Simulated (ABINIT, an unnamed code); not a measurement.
# A GW chain in ABINIT: Cu2WS4 (P-42m), part 2 of 3

How does a plane-wave GW calculation on Cu2WS4 (P-42m) run from the first input to the gap?

ABINIT 10.8.3; LDA and many-body steps on it, plane waves. Known limits of the many-body steps: not at the basis limit; d shell near the gap, gap tends to lie low; no spin-orbit coupling; coarse k mesh.

So far. Step 2 (Ground state): The gap is indirect, with the least direct gap 0.36 eV higher.

In doubt: a PseudoDojo file used here is known to give poor structures and forces, which bears on pressures, cells, forces and phonons.

### Step 3. Bands along the symmetry lines

Level of this step: DFT, LDA, plane waves, norm-conserving pseudopotentials (ABINIT).

Levels along a band path, at the cheap level, show where the edges lie and whether the meshes to come will hold them.

Input file run.abi:

```
acell 3*1.0 Angstrom
rprim 
  5.414008660000 0.000000000000 0.000000000000
  0.000000000000 5.414008660000 0.000000000000
  0.000000000000 0.000000000000 5.483928590000
ntypat 3
znucl 29 74 16
natom 7
typat 1 1 2 3 3 3 3
xred 
  0.000000000000 0.500000000000 0.000000000000
  0.500000000000 0.000000000000 0.000000000000
  0.000000000000 0.000000000000 0.000000000000
  0.238152940000 0.761847060000 0.235190380000
  0.761847060000 0.761847060000 0.764809620000
  0.238152940000 0.238152940000 0.764809620000
  0.761847060000 0.238152940000 0.235190380000
pp_dirpath "pseudos"
pseudos "Cu.upf, W.upf, S.upf"
ecut 38
iscf -2
irdden 1
kptopt 0
nkpt 39
kpt 
  0.00000000 0.00000000 0.00000000
  0.00000000 0.12500000 0.00000000
  0.00000000 0.25000000 0.00000000
  0.00000000 0.37500000 0.00000000
  0.00000000 0.50000000 0.00000000
  0.12500000 0.50000000 0.00000000
  0.25000000 0.50000000 0.00000000
  0.37500000 0.50000000 0.00000000
  0.50000000 0.50000000 0.00000000
  0.37500000 0.37500000 0.00000000
  0.25000000 0.25000000 0.00000000
  0.12500000 0.12500000 0.00000000
  0.00000000 0.00000000 0.00000000
  0.00000000 0.00000000 0.12500000
  0.00000000 0.00000000 0.25000000
  0.00000000 0.00000000 0.37500000
  0.00000000 0.00000000 0.50000000
  0.00000000 0.12500000 0.50000000
  0.00000000 0.25000000 0.50000000
  0.00000000 0.37500000 0.50000000
  0.00000000 0.50000000 0.50000000
  0.12500000 0.50000000 0.50000000
  0.25000000 0.50000000 0.50000000
  0.37500000 0.50000000 0.50000000
  0.50000000 0.50000000 0.50000000
  0.37500000 0.37500000 0.50000000
  0.25000000 0.25000000 0.50000000
  0.12500000 0.12500000 0.50000000
  0.00000000 0.00000000 0.50000000
  0.00000000 0.50000000 0.00000000
  0.00000000 0.50000000 0.12500000
  0.00000000 0.50000000 0.25000000
  0.00000000 0.50000000 0.37500000
  0.00000000 0.50000000 0.50000000
  0.50000000 0.50000000 0.00000000
  0.50000000 0.50000000 0.12500000
  0.50000000 0.50000000 0.25000000
  0.50000000 0.50000000 0.37500000
  0.50000000 0.50000000 0.50000000
istwfk *1
nband 45
nbdbuf 2
tolwfr 1e-08
nstep 40
prtwf 0
prtvol 0
indata_prefix "in"
outdata_prefix "out"
tmpdata_prefix "tmp"
```

Command:

```
$ OMP_NUM_THREADS=1 mpirun -n 4 abinit run.abi > log
```

Numbers of over 12 decimals in the logs are rounded to 6 here.

Log:

```text
.Version 10.8.3 of ABINIT. v10.8.2 released Aug 2026.

 Symmetries : space group P-4 2 m (#111); Bravais tP (primitive tetrag.)
[... echo of the input left out ...]
== DATASET  1 ==================================================================
-   mpi_nproc: 4, omp_nthreads: 1 (-1 if OMP is not activated)

--- !DatasetInfo
iteration_state: {dtset: 1, }
dimensions: {natom: 7, nkpt: 39, mband: 45, nsppol: 1, nspinor: 1, nspden: 1, mpw: 12168, }
cutoff_energies: {ecut:  38.0, pawecutdg:  -1.0, }
electrons: {nelect:   7.60000000E+01, charge:   0.00000000E+00, occopt:   1.00000000E+00, tsmear:   1.00000000E-02, }

 Real(R)+Recip(G) space primitive vectors, cartesian coordinates (Bohr,Bohr^-1):
 R(1)= 10.2309936  0.0000000  0.0000000  G(1)=  0.0977422  0.0000000  0.0000000
 R(2)=  0.0000000 10.2309936  0.0000000  G(2)=  0.0000000  0.0977422  0.0000000
 R(3)=  0.0000000  0.0000000 10.3631231  G(3)=  0.0000000  0.0000000  0.0964960
 Unit cell volume ucvol=  1.0847416E+03 bohr^3
 Angles (23,13,12)=  9.00000000E+01  9.00000000E+01  9.00000000E+01 degrees

 getcut: wavevector=  0.0000  0.0000  0.0000  ngfft=  60  60  60
         ecut(hartree)=     38.000   => boxcut(ratio)=   2.08643

--- Pseudopotential description ------------------------------------------------
- Cu Generated using ONCVPSP code by D. R. Hamann
- 29.00000  19.00000  180309                  znucl, zion, pspdat
12 -1012 2 -1 1456                            pspcod,pspxc,lmax,lloc,mmax
     nproj     2     2     2     0
  pspatm : epsatm=   21.75811831
         --- l  ekb(1:nproj) -->
             0    4.991760   -0.405763
             1   -3.530089   -0.777937
             2   -6.934749   -2.529723
 pspatm: atomic psp has been read  and splines computed

- W Generated using ONCVPSP code by D. R. Hamann
- 74.00000  14.00000  180309                  znucl, zion, pspdat
12 -1012 3 -1 1380                            pspcod,pspxc,lmax,lloc,mmax
     nproj     2     2     2     2
  pspatm : epsatm=   11.27607432
         --- l  ekb(1:nproj) -->
[...]
pspatm: atomic psp has been read  and splines computed

- S Generated using ONCVPSP code by D. R. Hamann
- 16.00000   6.00000  180309                  znucl, zion, pspdat
12 -1012 2 -1 1132                            pspcod,pspxc,lmax,lloc,mmax
     nproj     2     2     2     0
  pspatm : epsatm=    8.64647033
         --- l  ekb(1:nproj) -->
[...]
pspatm: atomic psp has been read  and splines computed

--------------------------------------------------------------------------------

================================================================================
 prteigrs : about to open file out_EIG
 Non-SCF case, kpt    1 (  0.00000  0.00000  0.00000), residuals and eigenvalues=
  5.18E-09  3.91E-09  3.85E-09  2.52E-09  8.26E-09  2.22E-09  9.86E-09  2.78E-09
[...]
1.2917E-01  1.2949E-01  2.0974E-01  2.1010E-01  2.4193E-01  2.4193E-01
[...]
--- !ResultsGS
iteration_state: {dtset: 1, }
comment   : Summary of ground state results
lattice_vectors:
- [ 10.2309936,   0.0000000,   0.0000000, ]
- [  0.0000000,  10.2309936,   0.0000000, ]
- [  0.0000000,   0.0000000,  10.3631231, ]
lattice_lengths: [  10.23099,   10.23099,   10.36312, ]
lattice_angles: [ 90.000,  90.000,  90.000, ] # degrees, (23, 13, 12)
lattice_volume:   1.0847416E+03
convergence: {deltae:  0.000E+00, res2:  0.000E+00, residm:  9.947E-09, diffor:  0.000E+00, }
etotal    :  -4.99181414E+02
entropy   :   0.00000000E+00
fermie    :   1.29488168E-01
cartesian_stress_tensor: null
pressure_GPa: null
xred      :
- [  0.0000E+00,   5.0000E-01,   0.0000E+00, Cu]
- [  5.0000E-01,   0.0000E+00,   0.0000E+00, Cu]
- [  0.0000E+00,   0.0000E+00,   0.0000E+00,  W]
- [  2.3815E-01,   7.6185E-01,   2.3519E-01,  S]
- [  7.6185E-01,   7.6185E-01,   7.6481E-01,  S]
- [  2.3815E-01,   2.3815E-01,   7.6481E-01,  S]
- [  7.6185E-01,   2.3815E-01,   2.3519E-01,  S]
cartesian_forces: null
force_length_stats: {min: null, max: null, mean: null, }

 Integrated electronic density in atomic spheres:
 ------------------------------------------------
 Atom  Sphere_radius  Integrated_density
[...]
================================================================================

 ----iterations are completed or convergence reached----

 Mean square residual over all n,k,spin=   55.075E-10; max=  99.468E-10
 reduced coordinates (array xred) for    7 atoms
[...]
0.238152940000      0.238152940000      0.764809620000
       0.761847060000      0.238152940000      0.235190380000

 cartesian coordinates (angstrom) at end:
    1      0.000000     2.707004     0.000000
    2      2.707004     0.000000     0.000000
    3      0.000000     0.000000     0.000000
    4      1.289362     4.124647     1.289767
    5      4.124647     4.124647     4.194161
    6      1.289362     1.289362     4.194161
    7      4.124647     1.289362     1.289767
 length scales=  1.889726125908  1.889726125908  1.889726125908 bohr
              =  1.000000000000  1.000000000000  1.000000000000 angstroms
 prteigrs : about to open file out_EIG
 Eigenvalues (hartree) for nkpt=  39  k points:
 kpt#   1, nband= 45, wtk=  1.00000, kpt=  0.0000  0.0000  0.0000 (reduced coord)
[...]
kpt#   2, nband= 45, wtk=  1.00000, kpt=  0.0000  0.1250  0.0000 (reduced coord)
[...]
kpt#   3, nband= 45, wtk=  1.00000, kpt=  0.0000  0.2500  0.0000 (reduced coord)
[...]
kpt#  38, nband= 45, wtk=  1.00000, kpt=  0.5000  0.5000  0.3750 (reduced coord)
[...]
0.23716    0.24244    0.24244    0.29405    0.29405
 kpt#  39, nband= 45, wtk=  1.00000, kpt=  0.5000  0.5000  0.5000 (reduced coord)
[...]
0.00802    0.00873    0.00873    0.00931    0.04392    0.04456    0.04456    0.04756
   0.04756    0.04919    0.06216    0.12917    0.12917    0.12949    0.20974    0.21010
   0.24193    0.24193    0.24249    0.29089    0.29089

== END DATASET(S) ==============================================================
================================================================================

 -outvars: echo values of variables after computation  --------
            nband          45
             nkpt          39
          spgroup         111
 [... the other variables as echoed above ...]

 Calculation completed.
```

This step gave:

```
gap                        : 1.373 eV
k of the valence top       : 0.5, 0.5, 0.5
k of the conduction bottom : 0, 0.5, 0
least direct gap           : 1.732 eV
```

The gap is 1.373 eV, as in the run before at this level.

Electronic bands along the path, in eV, zero at the top of the highest filled band:

| point | band 35 | band 36 | band 37 | band 38 | band 39 | band 40 | band 41 | band 42 |
| --- | --- | --- | --- | --- | --- | --- | --- | --- |
| Γ | -1.42 | -0.82 | -0.82 | -0.43 | 1.54 | 1.72 | 2.10 | 2.55 |
| halfway | -1.44 | -1.05 | -0.80 | -0.31 | 1.53 | 1.81 | 2.31 | 2.40 |
| X | -1.60 | -1.18 | -0.47 | -0.36 | 1.37 | 2.00 | 2.50 | 2.55 |
| halfway | -1.68 | -0.64 | -0.48 | -0.39 | 1.62 | 1.97 | 2.32 | 2.79 |
| M | -1.78 | -0.53 | -0.53 | -0.01 | 1.77 | 2.17 | 2.19 | 3.07 |
| halfway | -1.60 | -0.83 | -0.56 | -0.37 | 1.70 | 1.82 | 2.25 | 2.44 |
| Γ | -1.42 | -0.82 | -0.82 | -0.43 | 1.54 | 1.72 | 2.10 | 2.55 |
| halfway | -1.58 | -0.75 | -0.75 | -0.71 | 1.57 | 1.90 | 1.99 | 2.55 |
| Z | -1.67 | -0.96 | -0.69 | -0.69 | 1.55 | 2.05 | 2.07 | 2.54 |
| halfway | -1.46 | -0.97 | -0.87 | -0.43 | 1.77 | 2.06 | 2.26 | 2.46 |
| R | -1.62 | -0.94 | -0.77 | -0.14 | 1.89 | 2.11 | 2.28 | 2.75 |
| halfway | -1.72 | -0.49 | -0.35 | -0.08 | 1.92 | 2.23 | 2.63 | 2.91 |
| A | -1.83 | -0.01 | -0.01 | 0.00 | 2.18 | 2.19 | 3.06 | 3.06 |
| halfway | -1.59 | -0.68 | -0.56 | -0.32 | 2.01 | 2.01 | 2.46 | 2.67 |
| Z | -1.67 | -0.96 | -0.69 | -0.69 | 1.55 | 2.05 | 2.07 | 2.54 |
| jump to X | -1.60 | -1.18 | -0.47 | -0.36 | 1.37 | 2.00 | 2.50 | 2.55 |
| halfway | -1.62 | -1.04 | -0.63 | -0.27 | 1.68 | 2.05 | 2.31 | 2.66 |
| R | -1.62 | -0.94 | -0.77 | -0.14 | 1.89 | 2.11 | 2.28 | 2.75 |
| jump to M | -1.78 | -0.53 | -0.53 | -0.01 | 1.77 | 2.17 | 2.19 | 3.07 |
| halfway | -1.80 | -0.28 | -0.28 | -0.01 | 1.96 | 2.18 | 2.61 | 3.09 |
| A | -1.83 | -0.01 | -0.01 | 0.00 | 2.18 | 2.19 | 3.06 | 3.06 |

### Step 4. Empty states on the mesh, 2×2×2 mesh, 403 bands

The sums over transitions need many empty states on a uniform mesh; this step solves for them.

Input file run.abi:

```
acell 3*1.0 Angstrom
rprim 
  5.414008660000 0.000000000000 0.000000000000
  0.000000000000 5.414008660000 0.000000000000
  0.000000000000 0.000000000000 5.483928590000
ntypat 3
znucl 29 74 16
natom 7
typat 1 1 2 3 3 3 3
xred 
  0.000000000000 0.500000000000 0.000000000000
  0.500000000000 0.000000000000 0.000000000000
  0.000000000000 0.000000000000 0.000000000000
  0.238152940000 0.761847060000 0.235190380000
  0.761847060000 0.761847060000 0.764809620000
  0.238152940000 0.238152940000 0.764809620000
  0.761847060000 0.238152940000 0.235190380000
pp_dirpath "pseudos"
pseudos "Cu.upf, W.upf, S.upf"
ecut 38
ngkpt 2 2 2
nshiftk 1
shiftk 0 0 0
kptopt 1
chksymbreak 0
iscf -2
irdden 1
istwfk *1
nband 403
nbdbuf 36
tolwfr 1e-09
nstep 60
prtvol 0
indata_prefix "in"
outdata_prefix "out"
tmpdata_prefix "tmp"
```

Log:

```text
.Version 10.8.3 of ABINIT. v10.8.2 released Aug 2026.

 Symmetries : space group P-4 2 m (#111); Bravais tP (primitive tetrag.)
[... echo of the input left out ...]
== DATASET  1 ==================================================================
-   mpi_nproc: 4, omp_nthreads: 1 (-1 if OMP is not activated)

--- !DatasetInfo
iteration_state: {dtset: 1, }
dimensions: {natom: 7, nkpt: 6, mband: 403, nsppol: 1, nspinor: 1, nspden: 1, mpw: 12168, }
cutoff_energies: {ecut:  38.0, pawecutdg:  -1.0, }
electrons: {nelect:   7.60000000E+01, charge:   0.00000000E+00, occopt:   1.00000000E+00, tsmear:   1.00000000E-02, }

 Real(R)+Recip(G) space primitive vectors, cartesian coordinates (Bohr,Bohr^-1):
 R(1)= 10.2309936  0.0000000  0.0000000  G(1)=  0.0977422  0.0000000  0.0000000
 R(2)=  0.0000000 10.2309936  0.0000000  G(2)=  0.0000000  0.0977422  0.0000000
 R(3)=  0.0000000  0.0000000 10.3631231  G(3)=  0.0000000  0.0000000  0.0964960
 Unit cell volume ucvol=  1.0847416E+03 bohr^3
 Angles (23,13,12)=  9.00000000E+01  9.00000000E+01  9.00000000E+01 degrees

 getcut: wavevector=  0.0000  0.0000  0.0000  ngfft=  60  60  60
         ecut(hartree)=     38.000   => boxcut(ratio)=   2.08643

--- Pseudopotential description ------------------------------------------------
- Cu Generated using ONCVPSP code by D. R. Hamann
- 29.00000  19.00000  180309                  znucl, zion, pspdat
12 -1012 2 -1 1456                            pspcod,pspxc,lmax,lloc,mmax
     nproj     2     2     2     0
  pspatm : epsatm=   21.75811831
         --- l  ekb(1:nproj) -->
             0    4.991760   -0.405763
             1   -3.530089   -0.777937
             2   -6.934749   -2.529723
 pspatm: atomic psp has been read  and splines computed

- W Generated using ONCVPSP code by D. R. Hamann
- 74.00000  14.00000  180309                  znucl, zion, pspdat
12 -1012 3 -1 1380                            pspcod,pspxc,lmax,lloc,mmax
     nproj     2     2     2     2
  pspatm : epsatm=   11.27607432
         --- l  ekb(1:nproj) -->
[...]
pspatm: atomic psp has been read  and splines computed

- S Generated using ONCVPSP code by D. R. Hamann
- 16.00000   6.00000  180309                  znucl, zion, pspdat
12 -1012 2 -1 1132                            pspcod,pspxc,lmax,lloc,mmax
     nproj     2     2     2     0
  pspatm : epsatm=    8.64647033
         --- l  ekb(1:nproj) -->
[...]
pspatm: atomic psp has been read  and splines computed

--------------------------------------------------------------------------------

================================================================================
 prteigrs : about to open file out_EIG
 Non-SCF case, kpt    1 (  0.00000  0.00000  0.00000), residuals and eigenvalues=
  8.07E-10  1.74E-10  3.75E-10  4.80E-10  9.19E-10  9.03E-10  3.73E-10  2.59E-10
  1.78E-10  1.62E-10  7.97E-10  3.55E-10  5.98E-10  8.68E-10  7.68E-11  9.13E-10
  3.94E-10  9.51E-10  7.94E-10  7.39E-10  2.47E-10  2.70E-10  3.19E-10  1.04E-10
[...]
-3.9671E+00 -3.9671E+00 -2.6042E+00 -2.4207E+00 -2.4207E+00 -2.4165E+00
 -2.4164E+00 -2.4155E+00 -2.4155E+00 -1.2929E+00 -1.2929E+00 -1.2888E+00
 -3.6669E-01 -3.2101E-01 -3.1937E-01 -3.1937E-01 -9.8674E-02 -6.7638E-02
[...]
3.4444E+00  3.4525E+00  3.4553E+00  3.4553E+00  3.4559E+00  3.4641E+00
  3.4803E+00  3.4803E+00  3.4988E+00  3.5000E+00  3.5253E+00  3.5277E+00
  3.5448E+00
 prteigrs : prtvol=0 or 1, do not print more k-points.

--- !ResultsGS
iteration_state: {dtset: 1, }
comment   : Summary of ground state results
lattice_vectors:
- [ 10.2309936,   0.0000000,   0.0000000, ]
- [  0.0000000,  10.2309936,   0.0000000, ]
- [  0.0000000,   0.0000000,  10.3631231, ]
lattice_lengths: [  10.23099,   10.23099,   10.36312, ]
lattice_angles: [ 90.000,  90.000,  90.000, ] # degrees, (23, 13, 12)
lattice_volume:   1.0847416E+03
convergence: {deltae:  0.000E+00, res2:  0.000E+00, residm:  9.991E-10, diffor:  0.000E+00, }
etotal    :  -4.99181414E+02
entropy   :   0.00000000E+00
fermie    :   1.29488168E-01
cartesian_stress_tensor: null
pressure_GPa: null
xred      :
- [  0.0000E+00,   5.0000E-01,   0.0000E+00, Cu]
- [  5.0000E-01,   0.0000E+00,   0.0000E+00, Cu]
- [  0.0000E+00,   0.0000E+00,   0.0000E+00,  W]
- [  2.3815E-01,   7.6185E-01,   2.3519E-01,  S]
- [  7.6185E-01,   7.6185E-01,   7.6481E-01,  S]
- [  2.3815E-01,   2.3815E-01,   7.6481E-01,  S]
- [  7.6185E-01,   2.3815E-01,   2.3519E-01,  S]
cartesian_forces: null
force_length_stats: {min: null, max: null, mean: null, }

 Integrated electronic density in atomic spheres:
 ------------------------------------------------
 Atom  Sphere_radius  Integrated_density
[...]
================================================================================

 ----iterations are completed or convergence reached----

 Mean square residual over all n,k,spin=   44.531E-11; max=  99.914E-11
 reduced coordinates (array xred) for    7 atoms
[...]
0.761847060000      0.238152940000      0.235190380000

 cartesian coordinates (angstrom) at end:
    1      0.000000     2.707004     0.000000
    2      2.707004     0.000000     0.000000
    3      0.000000     0.000000     0.000000
    4      1.289362     4.124647     1.289767
    5      4.124647     4.124647     4.194161
    6      1.289362     1.289362     4.194161
    7      4.124647     1.289362     1.289767
 length scales=  1.889726125908  1.889726125908  1.889726125908 bohr
              =  1.000000000000  1.000000000000  1.000000000000 angstroms
 prteigrs : about to open file out_EIG
 Eigenvalues (hartree) for nkpt=   6  k points:
 kpt#   1, nband=403, wtk=  0.12500, kpt=  0.0000  0.0000  0.0000 (reduced coord)
[...]
3.40816    3.41433    3.41433    3.41731    3.44413    3.44428    3.44440    3.45246
   3.45531    3.45533    3.45592    3.46407    3.48025    3.48034    3.49878    3.50003
   3.52530    3.52769    3.54475
 prteigrs : prtvol=0 or 1, do not print more k-points.

== END DATASET(S) ==============================================================
================================================================================

 -outvars: echo values of variables after computation  --------
            nband         403
             nkpt           6
          spgroup         111
 [... the other variables as echoed above ...]

 Calculation completed.
```

Numbers from this step:

```yaml
gap: 1.373 eV
k_of_the_valence_top: 0.5, 0.5, 0.5
k_of_the_conduction_bottom: 0.5, 0, 0
least_direct_gap: 1.735 eV
k_points_computed: 6
lowest_point_of_the_top_converged_band_above_the_valence_top: 85.3806 eV
```

On this mesh the gap is 1.373 eV.

(Continued in part 3 of 3.)

[Paths, hosts, dates, memory and timing lines, banners, echoed tables and standing remarks are left out of the program output.]

[Logs are printed without paths, hosts, clocks, repeated set-up lines and the standing remarks that a program may print on its own settings, such as how far it seeks lower states.]

[Runs of the session that timed out or met a known fault of the program may be left out.]

[Hosts, paths, dates, database ids (printed as entryN), source tags and the programs' standing remarks are cut or masked in the printed files.]

[G0W0 gaps are taken among the corrected bands and points alone; a level outside them can change the order at an edge.]

[Where the unnamed code stands beside ABINIT at settings called matched, ABINIT's density can come from a denser mesh and the files from another edition; pairs whose starting gaps differed by over 0.03 eV were left out, so agreement reads better than it is.]
